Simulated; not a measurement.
## AlIr (Pm-3m): vibrational entropy S against temperature, fitted and tested on a withheld row

System: AlIr (Pm-3m), 1 Al and 1 Ir in the cell. Cell as run: a = 2.989, b = 2.989, c = 2.989 Å, angles 90.0, 90.0, 90.0°, 2 atoms. From the study “AlIr (Pm-3m): phonons and vibrational spectra”.

Method: DFT PBEsol, scalar-relativistic, plane waves, PAW. Settings shared by all rows: cutoff 420 eV, 12×12×12 k-mesh, 4×4×4 q-mesh, Methfessel-Paxton occupations, smearing width 0.15 eV. Spin-orbit coupling is left out, which can matter for the heavy elements here. These are harmonic frequencies at zero temperature: anharmonic shifts, linewidths and thermal expansion are left out.

Harmonic thermodynamic functions per atom, from the density of states. Interpolated from a 4×4×4 q mesh.

Computed values, one withheld:

```csv
temperature (K),vibrational entropy S (J/mol-atom/K)
0,0.00
50,1.85
100,7.52
200,18.59
300,27.11
400,33.67
500,38.95
600,43.33
700,?
800,50.35
900,53.24
1000,55.84
```

Q: What vibrational entropy S should the row at temperature = 700 K hold? Fit a suitable law to the other rows.

**Law.** At high temperature the harmonic entropy is S = 3R [ln(T/θ₀) + 1] + b/T², with kθ₀ the geometric mean of ħω, so S − 3R ln T is a straight line in 1/T² (3R = 24.943 J/(mol K), T in K). Only rows from 300 K up are used. In symbols, S − 3R ln T = c0 + c1 (10⁴/T²), with vibrational entropy S in J/mol-atom/K.

**Fit.** Least squares on 7 rows: the means are 0.0399084 for 10⁴/T² and -116.074 for S − 3R ln T; the sums about the means are Sxx = 0.00797109 and Sxy = 0.10274. So c1 = Sxy/Sxx = 12.8891 and c0 = -116.074 − c1 × 0.0399084 = -116.588.

```csv
temperature (K),10⁴/T²,S − 3R ln T,computed,fit,computed − fit
300,0.11111,-115.1617,27.11,27.116,-0.006
400,0.0625,-115.7775,33.67,33.665,0.005
500,0.04,-116.0635,38.95,38.941,0.009
600,0.027778,-116.2312,43.33,43.331,-0.001
800,0.015625,-116.3869,50.35,50.350,0.000
900,0.012346,-116.4349,53.24,53.246,-0.006
1000,0.01,-116.4629,55.84,55.844,-0.004
```

The intercept is 3R (1 − ln θ₀), so θ₀ = exp(1 − c0/3R) = 291 K, or 202 cm⁻¹.

**Prediction.** At temperature = 700 K, 10⁴/T² = 0.020408, the fit gives S − 3R ln T = -116.3250, so the law predicts 47.081 J/mol-atom/K. The computed value is 47.08 J/mol-atom/K, within one unit of its last digit of the prediction. The row lies between fitted rows, so this is an interpolation.

Cost of the run (DFPT phonons, PBEsol, AlIr, 2 atoms, k-mesh 12×12×12, cutoff 420 eV, q-mesh 4×4×4): 1.7 min of wall time on 4 threads of Arm Neoverse V2, shared host.

[Logs are printed without paths, hosts, clocks, repeated set-up lines and the standing remarks that a program may print on its own settings, such as how far it seeks lower states.]

[Hosts, paths, dates, database ids (printed as entryN), source tags and the programs' standing remarks are cut or masked in the printed files.]
